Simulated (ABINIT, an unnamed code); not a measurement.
## A GW chain in ABINIT: RbCdF3 (Pm-3m)

How does a plane-wave GW calculation on RbCdF3 (Pm-3m) run from the first input to the gap?

Calculated with ABINIT 10.8.3; LDA and many-body steps on it, plane waves.

## Step 1: Starting point

Symmetry: Pm-3m, No. 221, cubic system. The conventional cell has a = 4.425 Å, b = 4.425 Å, c = 4.425 Å, α = 90.00°, β = 90.00°, γ = 90.00°. Nearest to Rb lie 12 F at 3.13 Å. Nearest to Cd lie 6 F at 2.21 Å. F has 2 Cd at 2.21 Å and 4 Rb at 3.13 Å nearest. Farther neighbours and most contacts between anions are not listed.

The cell and positions are those that the Materials Project relaxed with its own functionals (PBE, PBE+U or r2SCAN), kept fixed.

## Step 2: Ground state

This step: ABINIT 10.8.3; DFT, LDA, plane waves, norm-conserving pseudopotentials.

The ground-state density comes first.

Contents of run.abi:

```
acell 3*1.0 Angstrom
rprim 
  4.424980730000 0.000000000000 0.000000000000
  0.000000000000 4.424980730000 0.000000000000
  0.000000000000 0.000000000000 4.424980730000
ntypat 3
znucl 37 48 9
natom 5
typat 1 2 3 3 3
xred 
  0.000000000000 0.000000000000 0.000000000000
  0.500000000000 0.500000000000 0.500000000000
  0.000000000000 0.500000000000 0.500000000000
  0.500000000000 0.000000000000 0.500000000000
  0.500000000000 0.500000000000 0.000000000000
pp_dirpath "pseudos"
pseudos "Rb.upf, Cd.upf, F.upf"
ecut 47
ngkpt 6 6 6
nshiftk 1
shiftk 0 0 0
kptopt 1
chksymbreak 0
nband 31
occopt 1
tolvrs 1e-10
nstep 60
prtwf 0
optforces 0
optstress 0
indata_prefix "in"
outdata_prefix "out"
tmpdata_prefix "tmp"
```

The run is started by

```sh
> OMP_NUM_THREADS=1 mpirun -n 4 abinit run.abi > log
```

Numbers of over 12 decimals in the logs are rounded to 6 here.

The log of the run:

```text
.Version 10.8.3 of ABINIT. v10.8.2 released Aug 2026.

 Symmetries : space group Pm -3 m (#221); Bravais cP (primitive cubic)
================================================================================
 Values of the parameters that define the memory need of the present run
     intxc =       0    ionmov =       0      iscf =       7    lmnmax =       6
     lnmax =       6     mgfft =      54  mpssoang =       3    mqgrid =    3001
     natom =       5  nloc_mem =       1    nspden =       1   nspinor =       1
    nsppol =       1      nsym =      48    n1xccc =    2501    ntypat =       3
    occopt =       1   xclevel =       1
-    mband =          31        mffmem =           1         mkmem =           5
       mpw =        9030          nfft =      157464          nkpt =          20
================================================================================
  Rough estimation (10% accuracy) of disk space for files :
================================================================================

--------------------------------------------------------------------------------
------------- Echo of variables that govern the present computation ------------
--------------------------------------------------------------------------------
 -outvars: echo values of preprocessed input variables --------
            acell      1.8897261259E+00  1.8897261259E+00  1.8897261259E+00 Bohr

      chksymbreak           0
             ecut      4.70000000E+01 Hartree
-          fftalg         312

              ixc       -1012
              kpt      0.00000000E+00  0.00000000E+00  0.00000000E+00
                       1.66666667E-01  0.00000000E+00  0.00000000E+00
                       3.33333333E-01  0.00000000E+00  0.00000000E+00
                       5.00000000E-01  0.00000000E+00  0.00000000E+00
                       1.66666667E-01  1.66666667E-01  0.00000000E+00
                       3.33333333E-01  1.66666667E-01  0.00000000E+00
                       5.00000000E-01  1.66666667E-01  0.00000000E+00
                       3.33333333E-01  3.33333333E-01  0.00000000E+00
                       5.00000000E-01  3.33333333E-01  0.00000000E+00
   [... 9 further rows ...]
                       5.00000000E-01  5.00000000E-01  3.33333333E-01
                       5.00000000E-01  5.00000000E-01  5.00000000E-01
         kptrlatt        6    0    0      0    6    0      0    0    6
          kptrlen      5.01720102E+01
P           mkmem           5
            natom           5
            nband          31
            ngfft          54      54      54
             nkpt          20
            nstep          60
             nsym          48
           ntypat           3
              occ      2.000000  2.000000  2.000000  2.000000  2.000000  2.000000
                       2.000000  2.000000  2.000000  2.000000  2.000000  2.000000
                       2.000000  2.000000  2.000000  2.000000  2.000000  2.000000
                       2.000000  2.000000  2.000000  2.000000  2.000000  2.000000
                       2.000000  0.000000  0.000000  0.000000  0.000000  0.000000
                       0.000000
        optforces           0
        optstress           0
            prtwf           0
            rprim      4.4249807300E+00  0.0000000000E+00  0.0000000000E+00
[...]
spgroup         221

           tolvrs      1.00000000E-10

             xred      0.0000000000E+00  0.0000000000E+00  0.0000000000E+00
[...]
znucl       37.00000   48.00000    9.00000

================================================================================

 chkinp: Checking input parameters for consistency.

================================================================================
== DATASET  1 ==================================================================
-   mpi_nproc: 4, omp_nthreads: 1 (-1 if OMP is not activated)

--- !DatasetInfo
iteration_state: {dtset: 1, }
dimensions: {natom: 5, nkpt: 20, mband: 31, nsppol: 1, nspinor: 1, nspden: 1, mpw: 9030, }
cutoff_energies: {ecut:  47.0, pawecutdg:  -1.0, }
electrons: {nelect:   5.00000000E+01, charge:   0.00000000E+00, occopt:   1.00000000E+00, tsmear:   1.00000000E-02, }

 Real(R)+Recip(G) space primitive vectors, cartesian coordinates (Bohr,Bohr^-1):
 R(1)=  8.3620017  0.0000000  0.0000000  G(1)=  0.1195886  0.0000000  0.0000000
 R(2)=  0.0000000  8.3620017  0.0000000  G(2)=  0.0000000  0.1195886  0.0000000
 R(3)=  0.0000000  0.0000000  8.3620017  G(3)=  0.0000000  0.0000000  0.1195886
 Unit cell volume ucvol=  5.8469685E+02 bohr^3
 Angles (23,13,12)=  9.00000000E+01  9.00000000E+01  9.00000000E+01 degrees

 getcut: wavevector=  0.0000  0.0000  0.0000  ngfft=  54  54  54
         ecut(hartree)=     47.000   => boxcut(ratio)=   2.09252

--- Pseudopotential description ------------------------------------------------
- Rb Generated using ONCVPSP code by D. R. Hamann
- 37.00000   9.00000  180309                  znucl, zion, pspdat
12 -1012 2 -1 2226                            pspcod,pspxc,lmax,lloc,mmax
     nproj     2     2     2
  pspatm : epsatm=   34.43095479
         --- l  ekb(1:nproj) -->
[...]
pspatm: atomic psp has been read  and splines computed

- Cd Generated using ONCVPSP code by D. R. Hamann
- 48.00000  20.00000  180309                  znucl, zion, pspdat
12 -1012 2 -1 1336                            pspcod,pspxc,lmax,lloc,mmax
     nproj     2     2     2
  pspatm : epsatm=   23.37058476
         --- l  ekb(1:nproj) -->
[...]
pspatm: atomic psp has been read  and splines computed

- F Generated using ONCVPSP code by D. R. Hamann
-  9.00000   7.00000  201202                  znucl, zion, pspdat
12 -1012 2 -1 824                             pspcod,pspxc,lmax,lloc,mmax
     nproj     2     2     1
  pspatm : epsatm=    4.94580260
         --- l  ekb(1:nproj) -->
[...]
2   -2.364936
 pspatm: atomic psp has been read  and splines computed

   3.63194737E+03                                ecore*ucvol(ha*bohr**3)
--------------------------------------------------------------------------------

_setup2: Arith. and geom. avg. npw (full set) are    8997.551    8997.537

================================================================================

--- !BeginCycle
iteration_state: {dtset: 1, }
solver: {iscf: 7, nstep: 60, nline: 4, wfoptalg: 0, }
tolerances: {tolvrs: 1.00E-10, }

     iter   Etot(hartree)      deltaE(h)  residm     vres2
 ETOT  1  -268.65174558425    -2.687E+02 3.403E+00 2.438E+04
 ETOT  2  -273.45492313598    -4.803E+00 1.243E+00 2.066E+04
 ETOT  3  -275.93770852563    -2.483E+00 9.708E-02 4.526E+03
 ETOT  4  -276.12306854439    -1.854E-01 4.918E-02 2.128E+03
 ETOT  5  -276.17830598131    -5.524E-02 6.923E-03 1.618E+03
 ETOT  6  -276.23592865661    -5.762E-02 4.954E-02 9.034E+02
 ETOT  7  -276.30954771910    -7.362E-02 4.018E-02 3.736E+01
 ETOT  8  -276.31301193955    -3.464E-03 3.121E-02 4.590E-02
 ETOT  9  -276.31302750932    -1.557E-05 1.739E-01 6.413E-03
 ETOT 10  -276.31302798535    -4.760E-07 1.329E-02 5.485E-04
 ETOT 11  -276.31302809383    -1.085E-07 1.734E-02 4.155E-05
 ETOT 12  -276.31302810046    -6.629E-09 3.688E-03 2.949E-06
 ETOT 13  -276.31302810087    -4.105E-10 6.549E-03 1.091E-07
 ETOT 14  -276.31302810087     5.912E-12 2.766E-03 2.860E-09
 ETOT 15  -276.31302810087    -3.411E-13 5.276E-03 3.751E-10
 ETOT 16  -276.31302810089    -2.444E-11 2.291E-03 5.243E-12

 At SCF step   16       vres2   =  5.24E-12 < tolvrs=  1.00E-10 =>converged.

--- !ResultsGS
iteration_state: {dtset: 1, }
comment   : Summary of ground state results
lattice_vectors:
- [  8.3620017,   0.0000000,   0.0000000, ]
- [  0.0000000,   8.3620017,   0.0000000, ]
- [  0.0000000,   0.0000000,   8.3620017, ]
lattice_lengths: [   8.36200,    8.36200,    8.36200, ]
lattice_angles: [ 90.000,  90.000,  90.000, ] # degrees, (23, 13, 12)
lattice_volume:   5.8469685E+02
convergence: {deltae: -2.444E-11, res2:  5.243E-12, residm:  2.291E-03, diffor:  0.000E+00, }
etotal    :  -2.76313028E+02
entropy   :   0.00000000E+00
fermie    :   2.32120446E-02
cartesian_stress_tensor: null
pressure_GPa: null
xred      :
- [  0.0000E+00,   0.0000E+00,   0.0000E+00, Rb]
- [  5.0000E-01,   5.0000E-01,   5.0000E-01, Cd]
- [  0.0000E+00,   5.0000E-01,   5.0000E-01,  F]
- [  5.0000E-01,   0.0000E+00,   5.0000E-01,  F]
- [  5.0000E-01,   5.0000E-01,   0.0000E+00,  F]
cartesian_forces: null
force_length_stats: {min: null, max: null, mean: null, }

 Integrated electronic density in atomic spheres:
 ------------------------------------------------
 Atom  Sphere_radius  Integrated_density
[...]
================================================================================

 ----iterations are completed or convergence reached----

 Mean square residual over all n,k,spin=   75.047E-07; max=  22.906E-04
 reduced coordinates (array xred) for    5 atoms
       0.000000000000      0.000000000000      0.000000000000
       0.500000000000      0.500000000000      0.500000000000
       0.000000000000      0.500000000000      0.500000000000
       0.500000000000      0.000000000000      0.500000000000
       0.500000000000      0.500000000000      0.000000000000
 rms dE/dt=  0.0000E+00; max dE/dt=  0.0000E+00; dE/dt below (all hartree)
    1       0.000000000000      0.000000000000      0.000000000000
    2       0.000000000000      0.000000000000      0.000000000000
    3       0.000000000000      0.000000000000      0.000000000000
    4       0.000000000000      0.000000000000      0.000000000000
    5       0.000000000000      0.000000000000      0.000000000000

 cartesian coordinates (angstrom) at end:
    1      0.000000     0.000000     0.000000
    2      2.212490     2.212490     2.212490
    3      0.000000     2.212490     2.212490
    4      2.212490     0.000000     2.212490
    5      2.212490     2.212490     0.000000
 length scales=  1.889726125908  1.889726125908  1.889726125908 bohr
              =  1.000000000000  1.000000000000  1.000000000000 angstroms
 prteigrs : about to open file out_EIG
 Fermi (or HOMO) energy (hartree) =   0.02321   Average Vxc (hartree)=  -0.36920
 Eigenvalues (hartree) for nkpt=  20  k points:
 kpt#   1, nband= 31, wtk=  0.00463, kpt=  0.0000  0.0000  0.0000 (reduced coord)
  -3.60530   -2.17909   -2.17909   -2.17909   -0.84611   -0.72335   -0.71303   -0.71303
  -0.26149   -0.26149   -0.26149   -0.15999   -0.15999   -0.15999   -0.14431   -0.14431
  -0.09582   -0.09582   -0.09582   -0.03803   -0.03803   -0.03803   -0.03340   -0.03340
  -0.03340    0.13050    0.31601    0.31601    0.34317    0.41511    0.41511
 prteigrs : prtvol=0 or 1, do not print more k-points.

--- !EnergyTerms
iteration_state     : {dtset: 1, }
comment             : Components of total free energy in Hartree
kinetic             :  1.17230110286241E+02
hartree             :  9.74884927061638E+01
xc                  : -4.73265013527077E+01
Ewald energy        : -1.52030426761773E+02
psp_core            :  6.21167597218820E+00
local_psp           : -2.92332961160289E+02
non_local_psp       : -5.55341779071316E+00
total_energy        : -2.76313028100890E+02
total_energy_eV     : -7.51886053244992E+03
band_energy         : -3.04102795447957E+01

== END DATASET(S) ==============================================================
================================================================================

 -outvars: echo values of variables after computation  --------
           etotal     -2.7631302810E+02
            nband          31
             nkpt          20
          spgroup         221
 [... the other variables as echoed above ...]

 Calculation completed.
```

Wall time 87 s (4 MPI ranks of Intel Xeon Platinum 8488C (Sapphire Rapids), shared host); peak memory 0.49 GiB.

This step gave:

```yaml
total_energy: -7518.8605 eV
gap: 2.920 eV
k_of_the_valence_top: 0.5, 0.5, 0.5
k_of_the_conduction_bottom: 0, 0, 0
least_direct_gap: 4.460 eV
```

The gap is indirect, with the least direct gap 1.54 eV higher.

(Continued in part 2 of 3.)

[Paths, hosts, dates, memory and timing lines, banners, echoed tables and standing remarks are left out of the program output.]

[Logs are printed without paths, hosts, clocks, repeated set-up lines and the standing remarks that a program may print on its own settings, such as how far it seeks lower states.]

[Runs of the session that timed out or met a known fault of the program may be left out.]

[Hosts, paths, dates, database ids (printed as entryN), source tags and the programs' standing remarks are cut or masked in the printed files.]

[G0W0 gaps are taken among the corrected bands and points alone; a level outside them can change the order at an edge.]

[Where the unnamed code stands beside ABINIT at settings called matched, ABINIT's density can come from a denser mesh and the files from another edition; pairs whose starting gaps differed by over 0.03 eV were left out, so agreement reads better than it is.]
